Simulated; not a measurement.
# H_i (bond centre, by O) (+1) in a 54-atom cell of CaO (Fm-3m)

How does the lattice of CaO (Fm-3m) respond to H_i (bond centre, by O) at charge +1, and which states lie at the filling edge? The model is a cell of 54 host atoms with 1 H put in.

Method: plane-wave PAW DFT, r2SCAN and PBEsol; relaxation and single points of a defect supercell at fixed charge in a uniform background.

Most raw output is cut from this account.

## Step 1: The starting structure

The cell holds 55 atoms: 27 Ca, 27 O and 1 H. Its edges and angles: a = 10.173 Å, b = 10.173 Å, c = 10.173 Å, α = 60.0°, β = 60.0°, γ = 60.0°. It derives from CaO (space group Fm-3m). Nearest the centre at fractional (0.417, 0.583, 0.583): H55 at 0.00 Å, O28 at 1.20 Å, Ca35 at 1.20 Å, Ca51 at 2.68 Å, Ca47 at 2.68 Å, Ca29 at 2.68 Å, Ca33 at 2.68 Å, O16 at 2.68 Å. The cell carries charge +1.

Coordinates:

```xyz
55
Lattice="0.0000 7.1931 7.1931 7.1931 0.0000 7.1931 7.1931 7.1931 0.0000" Properties=species:S:1:pos:R:3 pbc="T T T"
Ca    0.0000    0.0000    0.0000
O     2.3977    2.3977    2.3977
Ca    2.3977    2.3977    0.0000
O     4.7954    4.7954    2.3977
Ca    4.7954    4.7954    0.0000
O     7.1931    7.1931    2.3977
Ca    2.3977    0.0000    2.3977
O     4.7954    2.3977    4.7954
Ca    4.7954    2.3977    2.3977
O     7.1931    4.7954    4.7954
Ca    7.1931    4.7954    2.3977
O     9.5908    7.1931    4.7954
Ca    4.7954    0.0000    4.7954
O     7.1931    2.3977    7.1931
Ca    7.1931    2.3977    4.7954
O     9.5908    4.7954    7.1931
Ca    9.5908    4.7954    4.7954
O    11.9885    7.1931    7.1931
Ca    0.0000    2.3977    2.3977
O     2.3977    4.7954    4.7954
Ca    2.3977    4.7954    2.3977
O     4.7954    7.1931    4.7954
Ca    4.7954    7.1931    2.3977
O     7.1931    9.5908    4.7954
Ca    2.3977    2.3977    4.7954
O     4.7954    4.7954    7.1931
Ca    4.7954    4.7954    4.7954
O     7.1931    7.1931    7.1931
Ca    7.1931    7.1931    4.7954
O     9.5908    9.5908    7.1931
Ca    4.7954    2.3977    7.1931
O     7.1931    4.7954    9.5908
Ca    7.1931    4.7954    7.1931
O     9.5908    7.1931    9.5908
Ca    9.5908    7.1931    7.1931
O    11.9885    9.5908    9.5908
Ca    0.0000    4.7954    4.7954
O     2.3977    7.1931    7.1931
Ca    2.3977    7.1931    4.7954
O     4.7954    9.5908    7.1931
Ca    4.7954    9.5908    4.7954
O     7.1931   11.9885    7.1931
Ca    2.3977    4.7954    7.1931
O     4.7954    7.1931    9.5908
Ca    4.7954    7.1931    7.1931
O     7.1931    9.5908    9.5908
Ca    7.1931    9.5908    7.1931
O     9.5908   11.9885    9.5908
Ca    4.7954    4.7954    9.5908
O     7.1931    7.1931   11.9885
Ca    7.1931    7.1931    9.5908
O     9.5908    9.5908   11.9885
Ca    9.5908    9.5908    9.5908
O    11.9885   11.9885   11.9885
H     8.3919    7.1931    7.1931
```

Known beforehand: the electronic dielectric constant, 3.85, and the static one, 16.67, computed on the host (DFPT, PBEsol, on the r2SCAN cell), and a cell off the functional's own equilibrium shifts the ionic part.

The cell's shortest repeat is 10.2 Å.

## Step 2: Geometry, r2SCAN

Random displacements of about 0.05 Å break the site symmetry at the start, so that the relaxation can reach a distorted minimum if there is one. Forces are taken at one point at (¼, ¼, ¼). The cell holds 1 electron fewer than the neutral one, with a uniform background that keeps it neutral on the whole.

qp1.relax/input.yaml reads:

```yaml
crystal:
  lattice:
    - [0.0, 2.39769239, 2.39769239]
    - [2.39769239, 0.0, 2.39769239]
    - [2.39769239, 2.39769239, 0.0]
  atoms:
    - { symbol: Ca, position: [0.0, 0.0, 0.0] }
    - { symbol: O, position: [0.5, 0.5, 0.5] }
  supercell: [3, 3, 3]
  defects:
    - { interstitial: { symbol: H, position: [0.416667, 0.583333, 0.583333] } }
total_charge: 1
basis:
  ecutwfc: 500
  xc_grid: 2
hamiltonian:
  xc: r2scan
  pseudopotentials: { kind: paw, paw: { folder: soft_1 } }
kpoints:
  mp_grid: { grid: [1, 1, 1], shift: [0.25, 0.25, 0.25] }
scf:
  occupations: { method: fixed }
  max_iter: 60
output:
  forces: true
  charged_corrections: { epsilon: 3.85, static_epsilon: 16.67 }
relax:
  f_tol: 0.02
  max_steps: 80
  random_displacement: { amplitude: 0.05, seed: 9171 }
checkpoint:
  write: "../qp1.relax.run"
  compress: false
  write_wavefunctions: true
  write_every: 100000
```

Run with:

```bash
> dft run input.yaml --threads 4 --pin off --max-ram 7536MiB --backend cpu --events-out ev --progress --plain --runs-dir out
```

The job ended after 2.9 min (4 threads of Arm Neoverse V1, shared host; peak memory 1.9 GiB).

The steps of the relaxation:

| step | energy less that of the first step (eV) | largest force component (eV/Å) |
| --- | --- | --- |
| 1 | 0.0000 | 19.7572 |
| 2 | -3.7035 | 12.4087 |
| 3 | -5.2213 | 7.1891 |
| 4 | -6.3944 | 1.4832 |
| 5 | -6.5580 | 0.5766 |
| 6 | -6.6305 | 0.6938 |
| 7 | -6.6689 | 1.5857 |
| 8 | -6.7636 | 0.0820 |
| 9 | -6.7669 | 0.0132 |
| 10 | -6.7669 | 0.0135 |

The atoms that moved most (Å, from the sites as typed, ahead of the random displacement, the mean shift of all atoms taken out):

| atom | dx | dy | dz | length |
| --- | --- | --- | --- | --- |
| H55 | -0.618 | 0.560 | 0.558 | 1.003 |
| Ca35 | 0.182 | -0.053 | -0.053 | 0.197 |
| Ca47 | -0.032 | 0.161 | -0.053 | 0.172 |
| Ca51 | -0.031 | -0.053 | 0.160 | 0.171 |
| O46 | 0.004 | -0.055 | -0.055 | 0.078 |
| Ca33 | 0.022 | -0.075 | 0.001 | 0.078 |
| Ca29 | 0.022 | 0.001 | -0.074 | 0.078 |
| O30 | -0.035 | -0.056 | -0.017 | 0.068 |

The largest force component ends at 0.0135 eV/Å, within the tolerance of 0.02 eV/Å. The energy fell by 6.77 eV, counted from the randomly displaced start.

Neighbours of H55 at the end:

| atom | distance (Å) |
| --- | --- |
| O28 | 0.962 |
| Ca47 | 2.178 |
| Ca35 | 2.178 |
| Ca51 | 2.180 |
| O30 | 2.585 |
| O34 | 2.587 |
| O46 | 2.588 |
| Ca29 | 3.131 |
| Ca45 | 3.133 |
| Ca33 | 3.133 |
| Ca53 | 3.135 |

## Step 3: Levels and charges at this geometry

The relaxed structure is kept and the sampling changed to a 2×2×2 shifted mesh. This run also reports how far each state near the gap is spread.

The sampling is now a 2×2×2 shifted mesh.

qp1.point/input.yaml reads:

```yaml
crystal:
  checkpoint: "../qp1.relax.run"
  host: checkpoint
total_charge: 1
basis:
  ecutwfc: 500
  xc_grid: 2
hamiltonian:
  xc: r2scan
  pseudopotentials: { kind: paw, paw: { folder: soft_1 } }
kpoints:
  mp_grid: { grid: [2, 2, 2], shift: [0.5, 0.5, 0.5] }
scf:
  occupations: { method: fermi_dirac, width: 0.01 }
  max_iter: 60
output:
  forces: true
  eigenvalues: true
  charged_corrections:
    epsilon: 3.85
    static_epsilon: 16.67
    defect_position: [0.416667, 0.583333, 0.583333]
  eigenstates: { localisation: true }
  populations: true
  band_densities: [{ bands: [v1, v1] }, { bands: [c1, c1] }]
  write_density: true
  write_potential: true
  volumetric_format: npy
checkpoint:
  read: "../qp1.relax.run"
  write: "../qp1.point.run"
  compress: false
  write_wavefunctions: false
  write_every: 100000
```

It took 2 min on 4 threads; peak memory 4.7 GiB.

Under r2SCAN at a 2×2×2 shifted mesh the largest force component on this structure is 0.02 eV/Å.

From eigenstates.tsv, first k-point; energies on the run's zero. The participation number counts the atoms that a state is spread over, of 55; bands count from 0.

| spin | band | energy (eV) | occupation | participation | largest share on | share |
| --- | --- | --- | --- | --- | --- | --- |
| both | 210 | 7.118 | 2.00 | 20.7 | O4 | 0.07 |
| both | 211 | 7.126 | 2.00 | 18.9 | O54 | 0.11 |
| both | 212 | 7.126 | 2.00 | 18.9 | O54 | 0.11 |
| both | 213 | 7.238 | 2.00 | 24.2 | O2 | 0.07 |
| both | 214 | 7.385 | 2.00 | 25.5 | O2 | 0.06 |
| both | 215 | 7.385 | 2.00 | 25.5 | O2 | 0.06 |
| both | 216 | 12.065 | 0.00 | 41.0 | H55 | 0.06 |
| both | 217 | 12.150 | 0.00 | 46.2 | Ca15 | 0.03 |
| both | 218 | 12.150 | 0.00 | 46.2 | Ca39 | 0.03 |
| both | 219 | 12.617 | 0.00 | 45.5 | Ca11 | 0.03 |
| both | 220 | 12.617 | 0.00 | 45.3 | Ca47 | 0.03 |

Under r2SCAN at the first k-point of a 2×2×2 shifted mesh, the highest filled state is spread over 25 of 55 atoms, and the lowest empty one, 4.68 eV above it, is spread over 41 of 55 atoms.

Valence electrons by atom (Löwdin), nearest atoms first, with the excess over far atoms of the same element, which can also hold differences between inequivalent host sites (the log counts sites from 0):

| atom | distance from the centre (Å) | electrons | excess |
| --- | --- | --- | --- |
| H55 | 1.00 | 0.718 | - |
| O28 | 1.17 | 7.029 | -0.335 |
| Ca35 | 1.38 | 8.315 | -0.020 |
| O30 | 2.61 | 7.355 | -0.010 |
| O34 | 2.62 | 7.355 | -0.009 |
| O12 | 2.69 | 7.364 | -0.001 |
| O16 | 2.69 | 7.364 | -0.001 |
| Ca29 | 2.74 | 8.326 | -0.008 |

Smooth density of the highest filled band in the ac plane at fractional y = 0.583, through the centre, with atoms of H within 0.45 Å of it.

Ten steps, logarithmic in the rise over the least value, from '0' (0.00 × 1e-2 Å⁻³) to '9' (2.65 × 1e-2 Å⁻³), each cell a mean:
```
11100111001100000001221000000
22210000012321000012443100000
34552000024553100013566520001
35786300024577531013579852000
14789741012578864102479986310
12578753111257886311257897521
21245653210025676422224676532
22112332110002344311221244421
12100111000000111101220011110
23431000000000000012443100000
35664100000010000013566520001
35787410000022100013578751000
14688631000013210001468874100
01357653100001210000146775310
11134543210000000000013455421
22112232111000000000001233321
12100000001100000001110011100
34431000012321000002332000001
46764100013554200012455310002
46897420013577631002478741001
25799852002468874201368974200
12578874111246775310146886310
22246765222114565322213565421
22113443212101233211221233210
```
Columns run along a (10.2 Å), rows up along c (10.2 Å). Atoms in or near the plane, at fractional coordinates: H at (0.54, 0.54).

Smooth density of the lowest empty band in the ac plane at fractional y = 0.583, through the centre, with atoms of H within 0.45 Å of it.

Ten steps, logarithmic in the rise over the least value, from '_' (0.02 × 1e-2 Å⁻³) to '@' (2.78 × 1e-2 Å⁻³), each cell a mean:
```
++++==++++++====++++++++****++++++++++++====++++====++++++
==::__::====++++++==--::::==++++++++++++--__::--==++++++++
==::____::====++++==--::__..--==++++++==--..__::--==++++==
==::....::::--==++====--::..::--========--::....::--======
==::....::::..--==++==::::--::::::==++==--..........::==++
++--____::..__..==**==..__..::..__::==++==____....____::++
**++--::::::::--++****++====----::::==****--::::::::::::++
****++====--====++******####******++++******++==========++
++====++========++++==--**%%%%%%%%####**====++++==++++++++
++--__::============--..--##@@@@@@%%##**==__::====++++++++
++==..__::--========----::==%%@@@@@@%%**==....::--==++++++
++==--..::::--======--::==++++%%@@@@%%##++..::::::--==++++
++==::..::::::--==++==::::==++==**%%%%##++::::--....--++**
**==..__::::..__==****==::..--==::==**##**::..::::__..==**
##**--::------::--##%%##==::::----::--++**--::----::::--**
####**++==========**%%%%**==------====**##**++==========++
++====++++++++++++++++++++++========++++****++++========++
==::__::==++++++++==--....--==============::::--==++++++==
==--..__::==++++++++==::....----========--..__..--==++++==
==--::..::::--==++++==--::::::----======--::::::::--==++++
==--........::--++++==::........::======--....::::::--==++
++--____....____--++++::__..::..__..==++==____....____::++
##**--::::--::::--****++----==----::==****--::::::::::--++
####**============**####**++++++++++++******++==========**
```
Columns run along a (10.2 Å), rows up along c (10.2 Å). Atoms in or near the plane, at fractional coordinates: H at (0.54, 0.54).

Electrostatic potential energy in the ac plane at fractional y = 0.583, through the centre, with atoms of H within 0.45 Å of it. With pseudopotentials it is smooth inside the atoms' cores, unlike the true potential.

Ten even steps from '_' (-12 eV) to '@' (12 eV), each cell a mean:
```
++----**%%@@@@@@%%**==::==**%%@@@@@@%%++--::++##%%@@@@@@##
%%######%%@@@@@@@@@@%%####%%%%@@@@@@@@%%%%####%%@@@@@@@@@@
@@@@@@@@@@@@@@@@@@@@@@@@@@@@@@@@@@@@@@@@@@@@@@@@@@@@@@@@@@
@@@@@@####@@@@@@%%@@@@@@@@%%@@@@@@@@@@@@@@@@%%##@@@@@@@@@@
%%@@@@##++##@@%%####%%@@@@****@@@@%%####%%@@%%**##@@@@%%##
==**%%@@%%%%@@##++--++##@@%%%%@@@@##==--++%%@@@@%%@@%%**==
__..++%%@@@@@@%%++....==##@@@@@@@@##--____--##@@@@@@%%**..
____::**%%@@@@@@##==::--++%%@@@@@@%%++..____++%%@@@@@@##==
++----**%%@@@@@@%%##**++**##%%@@@@@@%%++--::++##@@@@@@%%##
%%####%%%%@@@@@@@@@@%%%%######%%@@@@@@%%######%%@@@@@@@@@@
@@@@@@@@@@@@@@@@@@@@@@@@%%##++--##%%@@@@@@@@@@@@@@@@@@@@@@
@@@@@@##%%@@@@@@@@@@@@@@%%++==::++##%%@@@@@@%%%%@@@@@@@@@@
##@@@@##++%%@@%%####%%@@%%++==**######%%@@@@%%++##@@@@%%##
--**%%@@%%%%@@%%**==++##%%%%##%%%%##******%%@@%%%%@@%%**==
__..==%%@@@@@@%%++..__--**%%@@@@@@%%**--::++##@@@@@@%%**::
____..**%%@@@@@@**::____==##@@@@@@%%**--__..++%%@@@@@@##==
++----**%%@@@@@@%%**==--++##%%@@@@@@%%**==--==##%%@@@@%%##
%%######%%@@@@@@@@@@%%####%%@@@@@@@@@@%%%%####%%%%@@@@@@@@
@@@@@@@@@@@@@@@@@@@@@@@@@@@@@@@@@@@@@@@@@@@@@@@@@@@@@@@@@@
@@@@@@##%%@@@@@@@@@@@@@@@@##%%@@@@@@@@@@@@@@%%##@@@@@@@@@@
%%@@@@##++%%@@%%####%%@@@@****%%@@%%####%%@@%%++**@@@@%%##
--**%%@@%%%%@@%%++--==**%%@@%%@@@@##++==++##@@%%%%@@%%**==
__..++%%@@@@@@%%++____..**%%@@@@@@##--____--##@@@@@@%%**..
____::**%%@@@@@@**::____--##@@@@@@%%++..____++%%@@@@@@##==
```
Columns run along a (10.2 Å; values clipped at the 3rd and 97th percentile), rows up along c (10.2 Å). Atoms in or near the plane, at fractional coordinates: H at (0.54, 0.54).

## Step 4: Single point on the relaxed structure, PBEsol

PBEsol on the same structure is run to see how far the result rests on the functional, though not on the errors that semilocal functionals share; the sampling changes too, to one point at (¼, ¼, ¼), so differences hold both changes.

The sampling is now one point at (¼, ¼, ¼).

qp1.pbesol/input.yaml reads:

```yaml
crystal:
  checkpoint: "../qp1.relax.run"
  host: checkpoint
total_charge: 1
basis:
  ecutwfc: 420
  xc_grid: 2
hamiltonian:
  xc: pbesol
  pseudopotentials: { kind: paw, paw: { folder: soft_1 }, xc_functional: pbe }
kpoints:
  mp_grid: { grid: [1, 1, 1], shift: [0.25, 0.25, 0.25] }
scf:
  occupations: { method: fermi_dirac, width: 0.01 }
  max_iter: 60
output:
  forces: true
  eigenvalues: true
  charged_corrections:
    epsilon: 3.85
    static_epsilon: 16.67
    defect_position: [0.416667, 0.583333, 0.583333]
checkpoint:
  write: "../qp1.pbesol.run"
  compress: false
  write_wavefunctions: false
  write_every: 100000
```

Elapsed: 25 s, on 4 threads; peak memory 1.3 GiB.

Under PBEsol at one point at (¼, ¼, ¼) the largest force component on this structure is 0.42 eV/Å, so it isn't at rest in these settings. Filled and empty levels lie 4.04 eV apart, against 4.67 eV under r2SCAN at the same k-points.

From the caveats of place-levels on the r2SCAN run of this state at a 2×2×2 shifted mesh, each cut to its opening words:

- charge +1: it parts from the run at its places by a charge that spreads by about 3.1 Å along one vector (1.4 Å or more is wide), by its potential at epsilon 3.85, taken [...]
- charge +1: its alignment with the host at atomic sites is doubtful: the cell is too small to show whether the defect's potential has decayed: take a larger one

## Step 5: Summary of results

| Property | Result |
| --- | --- |
| charge | +1 |
| total moment | none, the run has no spin polarisation |
| energy gained in the first finished relaxation of this state as set up | 6.77 eV, from the start as set up |
| largest displacement from the places given at the start (r2SCAN) | 1.00 Å |
| neighbours of H55 (r2SCAN) | O 0.96, Ca 2.18, Ca 2.18, Ca 2.18, O 2.58, O 2.59, O 2.59 Å |
| highest filled state at the first k-point | spread over 25 of 55 atoms |
| lowest empty state at the first k-point | 4.68 eV above it, spread over 41 of 55 atoms |

What this shows: At charge +1 the cell relaxes by 6.77 eV from its start (a figure that depends in part on that start) in its first finished relaxation; after the last one (r2SCAN) atoms stand up to 1.00 Å from the places given at the start; at the first k-point the highest filled state is spread over 25 of 55 atoms and the lowest empty one lies 4.68 eV above it. place-levels (r2SCAN) holds charge +1 at 0 μB, and puts (+1/0) at 3.85 eV (no change of the lowest state) above the valence top, with a gap of 4.20 eV. The energy fell by 6.767 eV from the randomly displaced start; against the sites as typed, H55 ends farthest off, by 1.00 Å, once the mean shift is taken out. H55 ends 1.00 Å from where it was put, so the defect's name tells the start alone. Against a neutral run at the same places, place-levels reads the difference in charge as wide (3.15 Å where it is widest against the cell, wide from 1.44 Å); the carrier so read can be that of either run. Keep in mind: r2SCAN makes the gap too small and tends to spread out bound carriers.

[Logs are printed without paths, hosts, clocks, repeated set-up lines and the standing remarks that a program may print on its own settings, such as how far it seeks lower states.]

[Hosts, paths, dates, database ids (printed as entryN), source tags and the programs' standing remarks are cut or masked in the printed files.]

[A defect's name tells the site on which it was built; relaxed atoms can leave that site.]

[For some hosts the program warned that the k-mesh of the response run may be too coarse for force constants and the static dielectric constant; such warnings are not shown here.]
